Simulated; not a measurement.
**The substitutional impurity Bi_C in C (Fd-3m) at charge −1**

Wanted: the geometry of Bi_C at charge −1 in C (Fd-3m), and the states that it brings. We take a cell of 128 host atoms with 1 C taken out and 1 Bi put in.

Main program and level: unnamed code; plane-wave PAW DFT, PBEsol; relaxation and single points of a defect supercell at fixed charge in a uniform background.

### Step 1. Starting point

The cell holds 128 atoms: 127 C and 1 Bi. Cell: a = 10.052 Å, b = 10.052 Å, c = 10.052 Å, α = 60.0°, β = 60.0°, γ = 60.0°. It derives from C (space group Fd-3m). Nearest the centre at fractional (0.500, 0.500, 0.500): Bi85 at 0.00 Å, C86 at 1.54 Å, C84 at 1.54 Å, C78 at 1.54 Å, C54 at 1.54 Å, C87 at 2.51 Å, C83 at 2.51 Å, C79 at 2.51 Å. The cell carries charge −1.

Screening for the image-charge correction: ε∞ = 5.87, ε0 = 5.87, from a response run on this crystal (DFPT, PBEsol) at that run's own cell.

The cell's shortest repeat is 10.1 Å.

Spin is on, and the cell's moment is fixed at 2 μB.

### Step 2. Relaxation, PBEsol

Random displacements of about 0.05 Å break the site symmetry at the start, so that the relaxation can reach a distorted minimum if there is one. Forces are taken at one point at (¼, ¼, ¼). The cell holds 1 electron more than the neutral one, with a uniform background that keeps it neutral on the whole. The moment is locked at 2 μB to get this spin state; other moments, where tried, are runs of their own.

Input file qm1_M2.relax/input.yaml:

```yaml
crystal:
  lattice:
    - [0.0, 7.10752372, 7.10752372]
    - [7.10752372, 0.0, 7.10752372]
    - [7.10752372, 7.10752372, 0.0]
  atoms:
    - { symbol: C, position: [0.0, 0.0, 0.0] }
    - { symbol: C, position: [0.0625, 0.0625, 0.0625] }
[... 19 atom lines left out ...]
    - { symbol: C, position: [0.0625, 0.5625, 0.5625] }
[... 1 atom line left out ...]
    - { symbol: C, position: [0.0625, 0.5625, 0.8125] }
[... 21 atom lines left out ...]
    - { symbol: C, position: [0.3125, 0.3125, 0.5625] }
    - { symbol: C, position: [0.25, 0.25, 0.75] }
    - { symbol: C, position: [0.3125, 0.3125, 0.8125] }
[... 3 atom lines left out ...]
    - { symbol: C, position: [0.3125, 0.5625, 0.3125] }
    - { symbol: C, position: [0.25, 0.5, 0.5] }
    - { symbol: C, position: [0.3125, 0.5625, 0.5625] }
    - { symbol: C, position: [0.25, 0.5, 0.75] }
    - { symbol: C, position: [0.3125, 0.5625, 0.8125] }
[... 2 atom lines left out ...]
    - { symbol: C, position: [0.25, 0.75, 0.25] }
    - { symbol: C, position: [0.3125, 0.8125, 0.3125] }
    - { symbol: C, position: [0.25, 0.75, 0.5] }
    - { symbol: C, position: [0.3125, 0.8125, 0.5625] }
    - { symbol: C, position: [0.25, 0.75, 0.75] }
[... 6 atom lines left out ...]
    - { symbol: C, position: [0.5625, 0.0625, 0.5625] }
[... 1 atom line left out ...]
    - { symbol: C, position: [0.5625, 0.0625, 0.8125] }
[... 3 atom lines left out ...]
    - { symbol: C, position: [0.5625, 0.3125, 0.3125] }
    - { symbol: C, position: [0.5, 0.25, 0.5] }
    - { symbol: C, position: [0.5625, 0.3125, 0.5625] }
    - { symbol: C, position: [0.5, 0.25, 0.75] }
    - { symbol: C, position: [0.5625, 0.3125, 0.8125] }
[... 1 atom line left out ...]
    - { symbol: C, position: [0.5625, 0.5625, 0.0625] }
    - { symbol: C, position: [0.5, 0.5, 0.25] }
    - { symbol: C, position: [0.5625, 0.5625, 0.3125] }
    - { symbol: Bi, position: [0.5, 0.5, 0.5] }
    - { symbol: C, position: [0.5625, 0.5625, 0.5625] }
    - { symbol: C, position: [0.5, 0.5, 0.75] }
    - { symbol: C, position: [0.5625, 0.5625, 0.8125] }
[... 1 atom line left out ...]
    - { symbol: C, position: [0.5625, 0.8125, 0.0625] }
    - { symbol: C, position: [0.5, 0.75, 0.25] }
    - { symbol: C, position: [0.5625, 0.8125, 0.3125] }
    - { symbol: C, position: [0.5, 0.75, 0.5] }
    - { symbol: C, position: [0.5625, 0.8125, 0.5625] }
[... 7 atom lines left out ...]
    - { symbol: C, position: [0.8125, 0.0625, 0.5625] }
[... 4 atom lines left out ...]
    - { symbol: C, position: [0.75, 0.25, 0.25] }
    - { symbol: C, position: [0.8125, 0.3125, 0.3125] }
    - { symbol: C, position: [0.75, 0.25, 0.5] }
    - { symbol: C, position: [0.8125, 0.3125, 0.5625] }
    - { symbol: C, position: [0.75, 0.25, 0.75] }
[... 2 atom lines left out ...]
    - { symbol: C, position: [0.8125, 0.5625, 0.0625] }
    - { symbol: C, position: [0.75, 0.5, 0.25] }
    - { symbol: C, position: [0.8125, 0.5625, 0.3125] }
    - { symbol: C, position: [0.75, 0.5, 0.5] }
[... 5 atom lines left out ...]
    - { symbol: C, position: [0.75, 0.75, 0.25] }
[... 4 atom lines left out ...]
    - { symbol: C, position: [0.8125, 0.8125, 0.8125] }
  host:
    repeats: [4, 4, 4]
    atoms:
      - { symbol: C, position: [0.0, 0.0, 0.0] }
      - { symbol: C, position: [0.25, 0.25, 0.25] }
total_charge: -1
basis:
  ecutwfc: 420
  xc_grid: 2
hamiltonian:
  xc: pbesol
  pseudopotentials: { kind: paw, paw: { folder: soft_1 }, xc_functional: pbe }
kpoints:
  mp_grid: { grid: [1, 1, 1], shift: [0.25, 0.25, 0.25] }
magnetization:
  spin_polarized: true
  initial_magnetization: 2
  spin_locking: { lock_magnetization: hard }
scf:
  occupations: { method: fixed }
  max_iter: 100
output:
  forces: true
  charged_corrections:
    epsilon: 5.87
    static_epsilon: 5.87
    defect_position: [0.5, 0.5, 0.5]
relax:
  f_tol: 0.02
  max_steps: 80
  random_displacement: { amplitude: 0.05, seed: 2347 }
checkpoint:
  write: "../qm1_M2.relax.run"
  compress: false
  write_wavefunctions: true
  write_every: 100000
```

Started as:

```console
$ dft run input.yaml --threads 4 --pin off --max-ram 7536MiB --backend cpu --events-out ev --progress --plain --runs-dir out
```

Numbers of over 12 decimals in the logs are rounded to 6 here.

The program printed:

```text
[... repeated set-up lines and file paths are left out, and long positions are rounded to six places ...]
Engine: dft, aarch64-unknown-linux-gnu
Pseudopotentials: kind: paw
Pseudopotential: C, paw, valence charge 4, recommended cutoff 420 eV (normal), soft_1/C.paw
Pseudopotential: Bi, paw, valence charge 15, recommended cutoff 420 eV (normal), soft_1/Bi.paw
Functional definition: PBEsol
  exchange = pbesol_x
  correlation = pbesol_c
Crystal: 128 atoms, lattice volume = 718.100 Å³
Basis set: ecut = 420 eV, 14163 PW (Γ), exchange–correlation on 144×144×144 points (8 copies of the dense FFT grid, shifted against one another)
Bands: 391, of which v1, the nominal top of the filled ones, is band 262 counted from 1 (261 counted from 0)
Symmetry: 1 space group operations
k-points: 1
Non-local potential: C, projectors of the file, l = 0: 2, l = 1: 2, l = 2: 1
Non-local potential: Bi, projectors of the file, l = 0: 2, l = 1: 2, l = 2: 2, l = 3: 1
PAW form: soft (Blöchl's): semilocal exchange-correlation on the pseudo side does not see the compensation charge
PAW frozen core: C, regenerated for the run's functional, and the local potential with it (the file was generated under x = pbe(κ = 0.804, μ = 0.219515), c = pbe(β = 0.066725))
PAW frozen core: Bi, regenerated for the run's functional, and the local potential with it (the file was generated under x = pbe(κ = 0.804, μ = 0.219515), c = pbe(β = 0.066725))
PAW one-centre angular grid: C, 110 points (default); XC on 64 Gauss nodes
PAW one-centre angular grid: Bi, 590 points (default); XC on 64 Gauss nodes
Initial density: superposition of atomic densities (chi_scale 0.1, normalization cell, long waves kept (reshape's long-wave potential 0.25 eV rms))
Starting moments: Σ|m| = 2 μB on 128 of 128 sites
Initial wavefunctions: pseudopotential atomic-orbital guess
Functional: x = pbesol(κ = 0.804, μ = 0.123457), c = pbesol(β = 0.046)
SCF iter   1: F=—  HF=-43537.156275 eV  |F-HF|=—  |Δ(HF+E_count)|=         —  Δρ=7.33e-2 (↑7.33e-2 ↓7.31e-2)  dr2=1.19e2  dr2_m=6.80e-2  M=2.000 μB ∫|m|=2.000 μB  β_m=0.30  ethr=3.10e-3  ⟨swp⟩=8.0  Hψ=3156  notcnv=0  defer=250
preconditioner: auto → Resta (q_TF=auto, 2.589 Å⁻¹)  ε∞=4.3  [insulator: Δε(μ)=0.052 eV  Ē_g=17.351 eV  n_scr=180 (ndim 8)  ℏωp=31.5 eV  f_vac=0.000  ε∞_Penn≈4.3]
spin=Collinear: Resta preconditioning applied to the charge; magnetization (m = ρ↑ − ρ↓) channel mixes plain (no charge-response kernel on spin).
SCF iter   2: F=—  HF=-43515.764555 eV  |F-HF|=—  |Δ(HF+E_count)|=    2.14e1  Δρ=5.21e-2 (↑5.16e-2 ↓5.21e-2)  dr2=5.67e1  dr2_m=8.03e-3  M=2.000 μB ∫|m|=2.000 μB  β_m=0.64  ethr=3.10e-3  ⟨swp⟩=4.0  Hψ=1344  notcnv=0  defer=248
SCF iter   3: F=—  HF=-43494.457531 eV  |F-HF|=—  |Δ(HF+E_count)|=    2.13e1  Δρ=8.84e-3 (↑8.84e-3 ↓7.00e-3)  dr2=2.19e0  dr2_m=3.67e-2  M=2.000 μB ∫|m|=2.009 μB  β_m=0.63  ethr=3.10e-3  ⟨swp⟩=4.0  Hψ=1374  notcnv=0  defer=250
SCF iter   4: F=—  HF=-43494.165653 eV  |F-HF|=—  |Δ(HF+E_count)|=   2.92e-1  Δρ=3.36e-3 (↑3.36e-3 ↓2.77e-3)  dr2=1.22e-1  dr2_m=6.78e-3  M=2.000 μB ∫|m|=2.017 μB  β_m=0.75  ethr=4.18e-4  ⟨swp⟩=4.0  Hψ=1344  notcnv=0  defer=253
SCF iter   5: F=—  HF=-43494.205814 eV  |F-HF|=—  |Δ(HF+E_count)|=   4.02e-2  Δρ=1.07e-3 (↑1.07e-3 ↓9.19e-4)  dr2=1.99e-2  dr2_m=6.04e-4  M=2.000 μB ∫|m|=2.011 μB  β_m=0.85  ethr=2.32e-5  ⟨swp⟩=5.0  Hψ=1388  notcnv=0  defer=254
SCF iter   6: F=—  HF=-43494.213552 eV  |F-HF|=—  |Δ(HF+E_count)|=   7.74e-3  Δρ=2.00e-4 (↑2.00e-4 ↓1.76e-4)  dr2=1.22e-3  dr2_m=1.67e-5  M=2.000 μB ∫|m|=2.012 μB  β_m=0.80  ethr=3.80e-6  ⟨swp⟩=4.0  Hψ=1348  notcnv=0  defer=254
SCF iter   7: F=—  HF=-43494.212766 eV  |F-HF|=—  |Δ(HF+E_count)|=   7.86e-4  Δρ=5.90e-5 (↑5.90e-5 ↓5.74e-5)  dr2=4.97e-5  dr2_m=1.51e-6  M=2.000 μB ∫|m|=2.011 μB  β_m=0.86  ethr=2.33e-7  ⟨swp⟩=3.5  Hψ=1570  notcnv=0  defer=254
SCF iter   8: F=—  HF=-43494.212783 eV  |F-HF|=—  |Δ(HF+E_count)|=   1.67e-5  Δρ=1.70e-5 (↑1.70e-5 ↓1.42e-5)  dr2=6.04e-6  dr2_m=1.46e-7  M=2.000 μB ∫|m|=2.011 μB  β_m=0.83  ethr=1.91e-9  ⟨swp⟩=7.5  Hψ=2918  notcnv=0
SCF iter   9: F=-43494.212783 eV  HF=-43494.212783 eV  |F-HF|=4.09e-8  |Δ(HF+E_count)|=   5.46e-7  Δρ=3.13e-6 (↑3.13e-6 ↓2.76e-6)  dr2=1.76e-7  dr2_m=1.08e-8  M=2.000 μB ∫|m|=2.011 μB  ethr=1.15e-9  ⟨swp⟩=4.5  Hψ=1933  notcnv=0
SCF 1 converged in 9 iterations: F = -43494.212783 eV  dr2 = 1.76e-7
  greatest PAW one-centre occupation: 0.995 electrons in one spin orbital (limit 2), on the Bi atom at site 84 (counted from 0), in its partial waves of l = 2
relax step   1: F+E_penalty+E_count = -43494.21278305 eV  Δ(F+E_penalty+E_count) = +0.000e0 eV  max|allowed force component| = 3.008e1 eV/Å  Δτ_max = 0.0000 Å  (9 SCF iters, dr2 threshold 1.00e-5 eV, accepted)
[... the SCF cycles and remarks between the steps are left out from here to the last step ...]
relax step   2: F+E_penalty+E_count = -43517.67975042 eV  Δ(F+E_penalty+E_count) = -2.347e1 eV  max|allowed force component| = 1.059e1 eV/Å  Δτ_max = 0.1949 Å  (8 SCF iters, dr2 threshold 1.00e-4 eV, accepted)
relax step   3: F+E_penalty+E_count = -43527.95910969 eV  Δ(F+E_penalty+E_count) = -1.028e1 eV  max|allowed force component| = 1.990e0 eV/Å  Δτ_max = 0.2000 Å  (6 SCF iters, dr2 threshold 1.00e-4 eV, accepted)
relax step   4: F+E_penalty+E_count = -43528.44801268 eV  Δ(F+E_penalty+E_count) = -4.889e-1 eV  max|allowed force component| = 5.665e-1 eV/Å  Δτ_max = 0.0554 Å  (6 SCF iters, dr2 threshold 1.00e-4 eV, accepted)
relax step   5: F+E_penalty+E_count = -43528.49283093 eV  Δ(F+E_penalty+E_count) = -4.482e-2 eV  max|allowed force component| = 1.176e-1 eV/Å  Δτ_max = 0.0217 Å  (5 SCF iters, dr2 threshold 2.01e-5 eV, accepted)
relax step   6: F+E_penalty+E_count = -43528.49698299 eV  Δ(F+E_penalty+E_count) = -4.152e-3 eV  max|allowed force component| = 6.228e-2 eV/Å  Δτ_max = 0.0059 Å  (6 SCF iters, dr2 threshold 8.64e-7 eV, accepted)
relax step   7: F+E_penalty+E_count = -43528.49855686 eV  Δ(F+E_penalty+E_count) = -1.574e-3 eV  max|allowed force component| = 4.793e-2 eV/Å  Δτ_max = 0.0065 Å  (6 SCF iters, accepted)
relax step   8: F+E_penalty+E_count = -43528.49910356 eV  Δ(F+E_penalty+E_count) = -5.467e-4 eV  max|allowed force component| = 3.033e-2 eV/Å  Δτ_max = 0.0043 Å  (5 SCF iters, dr2 threshold 6.44e-7 eV, accepted)
relax step   9: F+E_penalty+E_count = -43528.49930431 eV  Δ(F+E_penalty+E_count) = -2.008e-4 eV  max|allowed force component| = 1.571e-2 eV/Å  Δτ_max = 0.0013 Å  (6 SCF iters, accepted)
SCF iter   1: F=—  HF=-43528.500332 eV  |F-HF|=—  |Δ(HF+E_count)|=         —  Δρ=2.36e-4 (↑2.36e-4 ↓1.11e-4)  dr2=1.04e-3  dr2_m=7.59e-5  M=2.000 μB ∫|m|=2.050 μB  β_m=0.30  ethr=1.84e-6  ⟨swp⟩=5.0  Hψ=1464  notcnv=0  defer=254
SCF iter   2: F=—  HF=-43528.500218 eV  |F-HF|=—  |Δ(HF+E_count)|=   1.14e-4  Δρ=1.56e-4 (↑1.56e-4 ↓7.43e-5)  dr2=3.42e-4  dr2_m=3.52e-5  M=2.000 μB ∫|m|=2.050 μB  β_m=0.53  ethr=1.98e-7  ⟨swp⟩=2.0  Hψ=800  notcnv=0  defer=244
SCF iter   3: F=—  HF=-43528.500138 eV  |F-HF|=—  |Δ(HF+E_count)|=   8.05e-5  Δρ=3.71e-5 (↑3.71e-5 ↓1.75e-5)  dr2=1.04e-5  dr2_m=2.36e-6  M=2.000 μB ∫|m|=2.050 μB  β_m=0.66  ethr=6.54e-8  ⟨swp⟩=2.0  Hψ=912  notcnv=0  defer=242
SCF iter   4: F=—  HF=-43528.499461 eV  |F-HF|=—  |Δ(HF+E_count)|=   6.77e-4  Δρ=6.85e-6 (↑6.85e-6 ↓5.05e-6)  dr2=4.30e-7  dr2_m=8.15e-8  M=2.000 μB ∫|m|=2.050 μB  β_m=0.81  ethr=1.98e-9  ⟨swp⟩=3.0  Hψ=1066  notcnv=0  defer=242
iter 5 did not close the SCF: its close was put off for a magnetic moment that had not settled (scf_convergence_deferred on its scf_iter line)
SCF iter   5: F=-43528.499461 eV  HF=-43528.499461 eV  |F-HF|=2.64e-8  |Δ(HF+E_count)|=   1.37e-7  Δρ=1.41e-6 (↑1.41e-6 ↓1.21e-6)  dr2=5.10e-8  dr2_m=1.95e-9  M=2.000 μB ∫|m|=2.050 μB  β_m=0.81  ethr=1.91e-11  ⟨swp⟩=4.5  Hψ=1940  notcnv=0
SCF iter   6: F=-43528.499461 eV  HF=-43528.499461 eV  |F-HF|=1.63e-9  |Δ(HF+E_count)|=   1.94e-9  Δρ=3.05e-7 (↑2.91e-7 ↓3.05e-7)  dr2=2.93e-9  dr2_m=4.37e-11  M=2.000 μB ∫|m|=2.050 μB  ethr=9.73e-12  ⟨swp⟩=2.0  Hψ=1863  notcnv=0
SCF 10 converged in 6 iterations: F = -43528.499461 eV  dr2 = 2.93e-9
relax step  10: F+E_penalty+E_count = -43528.49946137 eV  Δ(F+E_penalty+E_count) = -1.571e-4 eV  max|allowed force component| = 1.405e-2 eV/Å  Δτ_max = 0.0020 Å  (6 SCF iters, accepted)
NSCF: frozen V_eff on 1 k-points
the band table was solved once a step of the walk had ended and its energy, with any forces and stress, was formed, with the checks that follow a solve (3768 applications of the Hamiltonian). They found nothing against the state; [...]
SCF converged after 6 iterations
Stability checked in part: among states of this total moment the steps that led to this state did not find it unstable. No probe was made; neither looks for a lower state of another moment (fixed_total_moment; see scf.lower_state_search)
Magnetization: 2.0000 μB (263.0000 up, 261.0000 down)
Absolute magnetization: 2.0505 μB (∫|ρ↑−ρ↓|, with the PAW one-centre terms)
Spin contamination: 0.0008 ħ² per cell (⟨S²⟩ above its minimum at these occupations)
Per-site moments (μB) at R_I (Å): [(0.000780529, 0.634776), (0.000754576, 0.634361), (0.00178181, 0.633652), [... 125 left out ...]
Free energy (F): -43528.499461 eV
Harris-Foulkes:  -43528.499461 eV  (|F-HF|=1.63e-9)
Internal energy: -43528.499461 eV  (E = F + TS)
E sigma→0 (E₀):  -43528.499461 eV
Fermi energy:    18.123638 (↑ 18.309014, ↓ 14.227244) eV
--- Per-component energies (eV) ---
  E_band       = 2467.186949
  E_kinetic    = 11820.039540
  E_local      = -7872.444391  (includes V_loc(G=0)·N_el)
  E_nonlocal   = 3347.065679
  E_hartree    = 2061.935875
  E_xc         = -6215.465187
  E_vxc        = -7647.531260  (∫ρ·V_xc dr)
  E_paw        = -22724.560358  (= ΣΔE_a)
  E_vpaw       = -1303.817042  (= ΣTr[D̂ρ^β])
  E_aug_tail   = 0.002795  (compensation charges beyond the density's cutoff)
  E_ewald      = -23947.842971
  E_core_change = 2.769556  (= ΣΔE_core)
  E_smearing   = -0.000000  (= −TS)
  E_closure    = 0.000000  (closes the sum)
  E_deformation_potential = -22.354398  (in the stress; not in F)
  Σ components = -43528.499461   (vs F -43528.499461, Δ=0.00e0)
--- Forces (eV/Å), atoms counted from 1 ---
  atom   1  C      0.00020128     0.00094201     0.00102443
  atom   2  C      0.00146569    -0.00044159     0.00144287
  [... 50 atoms left out ...]
  atom  53  C     -0.00123311    -0.00045769    -0.00338202
  atom  54  C      0.00047473    -0.00859056    -0.00744787
  atom  55  C     -0.00040299     0.00761595    -0.00364147
  [... 22 atoms left out ...]
  atom  78  C     -0.01393771     0.00765046    -0.01219100
  [... 4 atoms left out ...]
  atom  83  C     -0.00325426     0.00528027    -0.01229269
  atom  84  C      0.00332259    -0.00274229    -0.00210704
  atom  85  Bi     0.00590843     0.00477878     0.00356754
  atom  86  C      0.00970970     0.00712385     0.00878226
  [... 22 atoms left out ...]
  atom 109  C     -0.00101297     0.00130680     0.01167033
  [... 7 atoms left out ...]
  atom 117  C     -0.01404636    -0.00003555    -0.00073409
  [... 11 atoms left out ...]
  max |Σ_I F_I| component: 2.51e-5 eV/Å
--- Charged-cell corrections in eV (Makov–Payne, q = -1.000 e, ε = 5.870) ---
  F (periodic)     = -43528.499461  (uncorrected; the corrections below are reported, never added to it)
  E_corr1          = +0.395605  (monopole, q²α_M/2εL)
  F Makov-Payne    = -43528.103856  (F + E_corr1; no measured alignment; for a localised charge, not one spread in a band: unchecked)
  no potential alignment in this run, which stands beside a crystal: run the host's input off dft write-host-input, and read the two finished runs by dft place-levels (neither reads a slab, a wire or a sheet, whose cell leaves a vacuum)
--- Band table (eV) ---
  k-point 0 ↑: bands = ["-9.0631", "-9.0453", "-9.0420", "-8.6411", [... 383 left out ...] "24.8619", "24.8683", "24.8696", "24.9082"]
  k-point 0 ↓: bands = ["-9.0032", "-8.9897", "-8.9838", "-8.5959", [... 383 left out ...] "24.8904", "24.8962", "24.9068", "24.9311"]
--- Relaxed structure (10 steps of the walk, 10 accepted, 0 SCFs on fresh bases) ---
  F+E_penalty+E_count = -43528.49946137 eV   max|allowed force component| = 1.405e-2 eV/Å
  atoms:
    - { symbol: C, position: [0.000377, -0.000392, -6.220273828997858e-5] }
    - { symbol: C, position: [0.062708, 0.062259, 0.062609] }
    [... 50 atoms left out ...]
    - { symbol: C, position: [0.239855, 0.501360, 0.501700] }
    - { symbol: C, position: [0.262210, 0.579476, 0.579852] }
    - { symbol: C, position: [0.238713, 0.502273, 0.756882] }
    [... 22 atoms left out ...]
    - { symbol: C, position: [0.580240, 0.260088, 0.580109] }
    [... 4 atoms left out ...]
    - { symbol: C, position: [0.502937, 0.502305, 0.237805] }
    - { symbol: C, position: [0.580333, 0.579821, 0.260157] }
    - { symbol: Bi, position: [0.500348, 0.497842, 0.497936] }
    - { symbol: C, position: [0.578154, 0.577736, 0.578095] }
    [... 22 atoms left out ...]
    - { symbol: C, position: [0.757310, 0.237360, 0.502478] }
    [... 7 atoms left out ...]
    - { symbol: C, position: [0.756638, 0.501243, 0.501570] }
    [... 11 atoms left out ...]
```

The job ended after 5.6 min (4 threads of Arm Neoverse V1, shared host; peak memory 3.4 GiB; 22 min of CPU time).

Relaxation path:

```
step  energy less that of the first step (eV)  largest force component (eV/Å)
   1                                   0.0000                         30.0818
   2                                 -23.4670                         10.5887
   3                                 -33.7463                          1.9897
   4                                 -34.2352                          0.5665
   5                                 -34.2800                          0.1176
   6                                 -34.2842                          0.0623
   7                                 -34.2858                          0.0479
   8                                 -34.2863                          0.0303
   9                                 -34.2865                          0.0157
  10                                 -34.2867                          0.0140
```

The atoms that moved most (Å, from the sites as typed, ahead of the random displacement, the mean shift of all atoms taken out):

```
atom      dx      dy      dz  length
 C84  -0.246  -0.247   0.251   0.429
 C78  -0.244   0.250  -0.246   0.427
 C54   0.247  -0.236  -0.236   0.415
 C86   0.223   0.221   0.220   0.383
C115  -0.069  -0.037   0.068   0.104
C109  -0.069   0.068  -0.037   0.104
 C83  -0.067  -0.067   0.038   0.102
 C77  -0.067   0.037  -0.067   0.101
```

The largest force component ends at 0.0140 eV/Å, within the tolerance of 0.02 eV/Å. The energy fell by 34.29 eV, counted from the randomly displaced start.

Neighbours of Bi85 at the end:

```
atom  distance (Å)
 C78         1.952
 C84         1.952
 C86         1.952
 C54         1.955
 C83         2.580
 C77         2.580
 C53         2.582
C115         2.600
C109         2.601
 C91         2.606
 C79         2.608
C117         2.612
 C61         2.616
 C55         2.617
 C93         2.621
 C87         2.623
```

(Part 1 of 2 ends here.)

[Logs are printed without paths, hosts, clocks, repeated set-up lines and the standing remarks that a program may print on its own settings, such as how far it seeks lower states.]

[Hosts, paths, dates, database ids (printed as entryN), source tags and the programs' standing remarks are cut or masked in the printed files.]

[A defect's name tells the site on which it was built; relaxed atoms can leave that site.]

[For some hosts the program warned that the k-mesh of the response run may be too coarse for force constants and the static dielectric constant; such warnings are not shown here.]
